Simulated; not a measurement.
# Ga2O3: what the settings do to the optical spectrum, part 2 of 2

How far do the settings move the optical read-outs of Ga2O3?

DFT, PBE, plane-wave PAW, default files, scalar-relativistic, independent-particle optical response without local fields.

So far, electronic dielectric constant ε∞, mean over x, y and z (by symmetry where fewer were run): step 2 (spectrum) 4.14.

**6. Spin-orbit coupling**

Does spin-orbit coupling matter here? It needs spinor wave functions, so it costs several times more.

This step: DFT, PBE, plane-wave PAW, default files, with spin-orbit coupling, independent-particle optical response without local fields.

input.yaml reads:

```yaml
crystal:
  lattice:
    - [6.107, -1.51855, 0.0]
    - [6.107, 1.51855, 0.0]
    - [-1.3859888959, 0.0, 5.630008738]
  atoms:
    - { symbol: Ga, position: [0.34134, 0.34134, 0.68598] }
    - { symbol: Ga, position: [0.65866, 0.65866, 0.31402] }
    - { symbol: Ga, position: [0.9095, 0.9095, 0.2054] }
    - { symbol: Ga, position: [0.0905, 0.0905, 0.7946] }
    - { symbol: O, position: [0.5041, 0.5041, 0.7434] }
    - { symbol: O, position: [0.4959, 0.4959, 0.2566] }
    - { symbol: O, position: [0.8267, 0.8267, 0.4368] }
    - { symbol: O, position: [0.1733, 0.1733, 0.5632] }
    - { symbol: O, position: [0.8355, 0.8355, 0.8902] }
    - { symbol: O, position: [0.1645, 0.1645, 0.1098] }
kpoints:
  mp_grid: { grid: [8, 8, 4] }
scf:
  occupations: { method: fixed }
hamiltonian:
  xc: pbe
  pseudopotentials: { kind: paw_fr }
magnetization:
  noncollinear: true
  spin_orbit: true
output:
  optics:
    e_range: [0, 12]
    de: 0.05
    sigma: 0.1
    nscf_kmesh: { grid: [8, 8, 6] }
    bands: { spectra_wanted_up_to: 12 }
```

Command:

```bash
$ dft run input.yaml --threads 4 --pin off --max-ram 8192MiB --backend cpu --events-out ev --progress --plain --runs-dir out
```

Numbers of over 12 decimals in the logs are rounded to 6 here.

The program printed:

```text
basis.fft_grid_basis auto: the FFT boxes are laid along the combinations [[1, -1, 0], [0, 1, 0], [0, 0, 1]] of the cell's own vectors, 3.037, 6.293 and 5.798 Å long. The dense box has 24×45×40 points. Along the cell's own vectors, as sized, it would have 45×45×40, 1.88 times as many. Of the 4 symmetry operations that the crystal satisfies within crystal.symmetry.tolerance (time reversal apart; of a slab, those that k [...]
Engine: dft, aarch64-unknown-linux-gnu
Pseudopotentials: kind: paw_fr
Pseudopotential: Ga, paw_fr, valence charge 13, recommended cutoff 420 eV (normal), Ga.paw#standard-fr
Pseudopotential: O, paw_fr, valence charge 6, recommended cutoff 420 eV (normal), O.paw#standard-fr
Functional definition: PBE
  parameter kappa = 0.804
  parameter beta = 0.066725
  exchange = pbe_x(kappa = kappa, mu = beta*pi^2/3)
  correlation = pbe_c(beta = beta)
non-collinear run that drives no moment, with spin-orbit: no starting moment large enough to seed its density (crystal.atoms[].spin), no starting occupations that ask for one, no magnetisation constraint and no magnetic field, so the semilocal B_xc is pinned to zero
Crystal: 10 atoms, lattice volume = 104.423 Å³
Basis set: ecut = 420 eV, 2037 PW (Γ), FFT grids on a1−a2, a2, a3
Bands: 108, of which v1, the nominal top of the filled ones, is band 88 counted from 1 (87 counted from 0)
Symmetry: 4 space group operations + 4 with time reversal
Magnetic group: BNS 12.59 (UNI 66), of the structure as read, at distance tolerance 4.7e-5 Å
k-points: 78 of 256
Projection manifold: j_resolved (fully-relativistic pseudo-atomic orbitals)
Non-local potential: Ga, projectors of the file, l = 0: 2, l = 1: 4, l = 2: 6, l = 3: 2
Non-local potential: O, projectors of the file, l = 0: 2, l = 1: 4, l = 2: 2
PAW form: soft (Blöchl's): semilocal exchange-correlation on the pseudo side does not see the compensation charge
PAW one-centre angular grid: Ga, 590 points (default); XC on 64 Gauss nodes
PAW one-centre angular grid: O, 110 points (default); XC on 64 Gauss nodes
Initial density: superposition of atomic densities (chi_scale 0.1, normalization cell, long waves kept (reshape's long-wave potential 0.03 eV rms))
Initial wavefunctions: pseudopotential atomic-orbital guess
Functional: x = pbe(κ = 0.804, μ = 0.219515), c = pbe(β = 0.066725)
SCF iter   1: F=—  HF=-18542.651149 eV  |F-HF|=—  |Δ(HF+E_count)|=         —  Δρ=1.12e-1  dr2=6.80e0  dr2_m=0.00e0 (ungated)  ethr=3.10e-3  |M|=0.00e0 ∫|m|=0.00e0 μB  |m|>n=0.0e0 m-floor=0.0e0 τ_xc=0.0e0  β_m=0.30  ⟨swp⟩=4.4  Hψ=16057  notcnv=0  defer=1214
preconditioner: auto → Resta (q_TF=auto, 2.652 Å⁻¹)  ε∞=4.2  [insulator: Δε(μ)=2.940 eV  Ē_g=18.921 eV  n_scr=34 (ndim 8)  ℏωp=34.1 eV  f_vac=0.000  ε∞_Penn≈4.2]
spin=Noncollinear: Resta preconditioning applied to the charge; magnetization (m_x, m_y, m_z) channels mix plain (no charge-response kernel on spin).
SCF iter   2: F=—  HF=-18541.197976 eV  |F-HF|=—  |Δ(HF+E_count)|=    1.45e0  Δρ=7.19e-2  dr2=2.71e0  dr2_m=0.00e0 (ungated)  ethr=3.10e-3  |M|=0.00e0 ∫|m|=0.00e0 μB  |m|>n=0.0e0 m-floor=0.0e0 τ_xc=0.0e0  β_m=0.53  ⟨swp⟩=3.0  Hψ=8470  notcnv=0  defer=1168
SCF iter   3: F=—  HF=-18540.315885 eV  |F-HF|=—  |Δ(HF+E_count)|=   8.82e-1  Δρ=1.74e-2  dr2=1.98e-1  dr2_m=0.00e0 (ungated)  ethr=3.08e-3  |M|=0.00e0 ∫|m|=0.00e0 μB  |m|>n=0.0e0 m-floor=0.0e0 τ_xc=0.0e0  β_m=0.61  ⟨swp⟩=2.4  Hψ=6073  notcnv=0  defer=1090
SCF iter   4: F=—  HF=-18540.283800 eV  |F-HF|=—  |Δ(HF+E_count)|=   3.21e-2  Δρ=4.15e-3  dr2=1.54e-2  dr2_m=0.00e0 (ungated)  ethr=2.25e-4  |M|=0.00e0 ∫|m|=0.00e0 μB  |m|>n=0.0e0 m-floor=0.0e0 τ_xc=0.0e0  β_m=0.80  ⟨swp⟩=2.3  Hψ=7521  notcnv=0  defer=1244
SCF iter   5: F=—  HF=-18540.297854 eV  |F-HF|=—  |Δ(HF+E_count)|=   1.41e-2  Δρ=2.59e-3  dr2=4.98e-3  dr2_m=0.00e0 (ungated)  ethr=1.75e-5  |M|=0.00e0 ∫|m|=0.00e0 μB  |m|>n=0.0e0 m-floor=0.0e0 τ_xc=0.0e0  β_m=0.74  ⟨swp⟩=2.1  Hψ=7268  notcnv=0  defer=1248
SCF iter   6: F=—  HF=-18540.297566 eV  |F-HF|=—  |Δ(HF+E_count)|=   2.88e-4  Δρ=4.45e-4  dr2=1.50e-4  dr2_m=0.00e0 (ungated)  ethr=5.65e-6  |M|=0.00e0 ∫|m|=0.00e0 μB  |m|>n=0.0e0 m-floor=0.0e0 τ_xc=0.0e0  β_m=0.87  ⟨swp⟩=2.0  Hψ=7297  notcnv=0  defer=1248
SCF iter   7: F=—  HF=-18540.297743 eV  |F-HF|=—  |Δ(HF+E_count)|=   1.77e-4  Δρ=1.35e-4  dr2=1.58e-5  dr2_m=0.00e0 (ungated)  ethr=1.70e-7  |M|=0.00e0 ∫|m|=0.00e0 μB  |m|>n=0.0e0 m-floor=0.0e0 τ_xc=0.0e0  β_m=0.93  ⟨swp⟩=2.0  Hψ=7134  notcnv=0  defer=1240
SCF iter   8: F=—  HF=-18540.297764 eV  |F-HF|=—  |Δ(HF+E_count)|=   2.13e-5  Δρ=7.70e-5  dr2=5.15e-6  dr2_m=0.00e0 (ungated)  ethr=1.80e-8  |M|=0.00e0 ∫|m|=0.00e0 μB  |m|>n=0.0e0 m-floor=0.0e0 τ_xc=0.0e0  β_m=0.78  ⟨swp⟩=2.0  Hψ=7104  notcnv=0  defer=1082
SCF iter   9: F=—  HF=-18540.297687 eV  |F-HF|=—  |Δ(HF+E_count)|=   7.76e-5  Δρ=2.38e-5  dr2=3.78e-7  dr2_m=0.00e0 (ungated)  ethr=5.85e-9  |M|=0.00e0 ∫|m|=0.00e0 μB  |m|>n=0.0e0 m-floor=0.0e0 τ_xc=0.0e0  β_m=0.84  ⟨swp⟩=2.0  Hψ=7168  notcnv=0  defer=1080
SCF iter  10: F=—  HF=-18540.297687 eV  |F-HF|=—  |Δ(HF+E_count)|=   2.37e-7  Δρ=4.63e-6  dr2=1.90e-8  dr2_m=0.00e0 (ungated)  ethr=4.29e-10  |M|=0.00e0 ∫|m|=0.00e0 μB  |m|>n=0.0e0 m-floor=0.0e0 τ_xc=0.0e0  β_m=0.92  ⟨swp⟩=2.0  Hψ=6952  notcnv=0  defer=1080
SCF iter  11: F=—  HF=-18540.297687 eV  |F-HF|=—  |Δ(HF+E_count)|=   2.63e-8  Δρ=3.06e-6  dr2=7.07e-9  dr2_m=0.00e0 (ungated)  ethr=2.16e-11  |M|=0.00e0 ∫|m|=0.00e0 μB  |m|>n=0.0e0 m-floor=0.0e0 τ_xc=0.0e0  β_m=0.74  ⟨swp⟩=2.0  Hψ=7104  notcnv=0  defer=1080
SCF iter  12: F=—  HF=-18540.297687 eV  |F-HF|=—  |Δ(HF+E_count)|=   1.87e-9  Δρ=6.44e-7  dr2=3.42e-10  dr2_m=0.00e0 (ungated)  ethr=8.04e-12  |M|=0.00e0 ∫|m|=0.00e0 μB  |m|>n=0.0e0 m-floor=0.0e0 τ_xc=0.0e0  β_m=0.83  ⟨swp⟩=2.0  Hψ=6927  notcnv=0  defer=1080
SCF iter  13: F=—  HF=-18540.297687 eV  |F-HF|=—  |Δ(HF+E_count)|=  3.31e-10  Δρ=1.89e-7  dr2=3.18e-11  dr2_m=0.00e0 (ungated)  ethr=1.00e-12  |M|=0.00e0 ∫|m|=0.00e0 μB  |m|>n=0.0e0 m-floor=0.0e0 τ_xc=0.0e0  β_m=0.81  ⟨swp⟩=2.3  Hψ=6128  notcnv=0  defer=1080
SCF iter  14: F=-18540.297687 eV  HF=-18540.297687 eV  |F-HF|=3.64e-12  |Δ(HF+E_count)|=  7.28e-12  Δρ=1.06e-7  dr2=7.98e-12  dr2_m=0.00e0 (ungated)  ethr=1.00e-12  |M|=0.00e0 ∫|m|=0.00e0 μB  |m|>n=0.0e0 m-floor=0.0e0 τ_xc=0.0e0  ⟨swp⟩=10.7  Hψ=18584  notcnv=0
SCF 1 converged in 14 iterations: F = -18540.297687 eV  dr2 = 7.98e-12
[...]
NSCF: frozen V_eff on 114 k-points
```

It took 38 min on 4 threads of Arm Neoverse V1, shared host; peak memory 4.9 GiB.

The column dr2 measures how far the density is from self-consistency, as an energy; F and HF (Harris–Foulkes) agree once it is small.

The run was cut off at the time limit after its SCF cycle had converged; no result of it is taken.

**7. Static response with local fields, r2SCAN**

A static field by perturbation theory: the induced potential is included, and the Born charges come with it.

This step: DFT, r2SCAN, plane-wave PAW, default files, scalar-relativistic, static field response by perturbation theory with local fields.

Changes to input.yaml since step 6:

```diff
@@ -21,13 +21,4 @@
 hamiltonian:
-  xc: pbe
-  pseudopotentials: { kind: paw_fr }
-magnetization:
-  noncollinear: true
-  spin_orbit: true
-output:
-  optics:
-    e_range: [0, 12]
-    de: 0.05
-    sigma: 0.1
-    nscf_kmesh: { grid: [8, 8, 6] }
-    bands: { spectra_wanted_up_to: 12 }
+  xc: r2scan
+  pseudopotentials: { kind: paw }
+dielectric: {}
```

The program printed:

```text
[...]
Crystal: 10 atoms, lattice volume = 104.423 Å³
Basis set: ecut = 500 eV, 2661 PW (Γ), exchange–correlation on 192×192×180 points (64 copies of the dense FFT grid, shifted against one another)
Bands: 54, of which v1, the nominal top of the filled ones, is band 44 counted from 1 (43 counted from 0)
[...]
k-points: 132 of 256 (irreducible under 1 space group operation, time reversal used)
[...]
SCF 1 converged in 11 iterations: F = -18577.838629 eV  dr2 = 6.56e-11
[...]
DFPT response loops at Γ: preconditioner auto → Resta (q_TF=auto, 2.652 Å⁻¹)  ε∞=4.4 (no band partly filled); β = 1.00, the filter's whole step (`scf.mixing.beta` (0.50) is not read by the response loops at its default; to damp them type it under 1.00, their step now; it binds the ground state too); Broyden in place of MSR1
[...]
Bands: 45, of which v1, the nominal top of the filled ones, is band 44 counted from 1 (43 counted from 0)
k-points: 72 of 256
[...]
SCF 1 converged in 5 iterations: F = -18577.599248 eV  dr2 = 4.59e-8
[...]
SCF converged after 11 iterations
Free energy (F): -18577.838629 eV
[...]
Fermi energy:    7.765384 eV
[...]
ε∞ (high-frequency dielectric tensor):
[...]
solved inside a basis spanned on kpoints, on 8×8×4 k-points, its susceptibility summed on 12×12×6: ε∞ is read to err by 1.6e-2, Z* by 2.9e-2 e (field_mesh: kpoints solves on kpoints); Z* is corrected for what the basis lacks
```

It took 9.6 min on 4 threads; peak memory 5.1 GiB.

Numbers from this step:

| Quantity | Value |
| --- | --- |
| electronic dielectric constant ε∞, mean over x, y and z (by symmetry where fewer were run) | 3.761 |

ε∞ with local fields:

```
3.68 0.00 0.00
0.00 3.81 0.00
0.00 0.00 3.79
```

Diagonal elements. Born, by row:

```csv
atom,Z*xx (e),Z*yy (e),Z*zz (e)
Ga1,3.238,3.443,3.133
Ga2,3.238,3.443,3.133
Ga3,2.74,2.892,3.053
Ga4,2.74,2.892,3.053
O5,-2.264,-2.255,-1.415
O6,-2.264,-2.255,-1.415
O7,-2.241,-1.973,-2.292
O8,-2.241,-1.973,-2.292
O9,-1.473,-2.107,-2.479
O10,-1.473,-2.107,-2.479
```

The principal values of the ε∞ with local fields are 3.68, 3.79 and 3.81.

**8. The ladder**

Missteps, static runs and runs along another axis are left out of this table.

Times are for 4 threads of Arm Neoverse V1, shared host. The runs compared:

```csv
no.,run,"electronic dielectric constant ε∞, mean over x, y and z (by symmetry where fewer were run)",least direct gap on the mesh (eV),"absorption onset, first axis (α over 10⁴ cm⁻¹, or the direct gap if that lies higher) (eV)","main peak of Im epsilon, first axis (eV)",time,memory (GiB)
1,spectrum,4.139,2.455,2.684,9.535,2.9 min,3.9
2,functional r2SCAN,3.731,3.115,3.329,10.34,4.9 min,4.7
3,functional LDA,4.261,2.347,2.585,9.397,3 min,4.0
4,functional PBEsol,4.235,2.355,2.594,9.484,3 min,4.0
```

**9. Outcome**

```
electronic dielectric constant ε∞, mean over x, y and z (by symmetry where fewer were run) (independent particles)                                  : 4.14
absorption onset, first axis (α over 10⁴ cm⁻¹, or the direct gap if that lies higher)                                                               : 2.68 eV
main peak of Im epsilon, first axis                                                                                                                 : 9.53 eV
photocurrent from vertical transitions in a film 500 nm thick on a perfect mirror (two passes), AM1.5G, no front reflection, all carriers collected : 3.92 mA/cm²
electronic dielectric constant ε∞, mean over x, y and z (by symmetry where fewer were run) (static response with local fields, r2SCAN)              : 3.76
```

What this shows: ε∞ moves most in “functional r2SCAN” (-10 %), “functional LDA” (+3 %) and “functional PBEsol” (+2 %). The absorption coefficient passes 10⁴ cm⁻¹ at 2.68 eV, inside the visible range. Across the runs of step 8 the electronic dielectric constant ε∞, mean over x, y and z (by symmetry where fewer were run) runs from 3.73 (functional r2SCAN) to 4.26 (functional LDA), while the wall time spans a factor of 1.7. In the base spectrum excitons and phonon-assisted transitions are missing, and so are local fields; PBE gaps are as a rule too small, which pulls the onset down and ε∞ up. In the base run ε includes the program's bounded estimate of what the bands above those summed add. Besides steps told in other documents, this task had 2 steps that ran out of time; those not told in a step above aren't shown.

[Logs are printed without paths, hosts, clocks, repeated set-up lines and the standing remarks that a program may print on its own settings, such as how far it seeks lower states.]

[Hosts, paths, dates, database ids (printed as entryN), source tags and the programs' standing remarks are cut or masked in the printed files.]
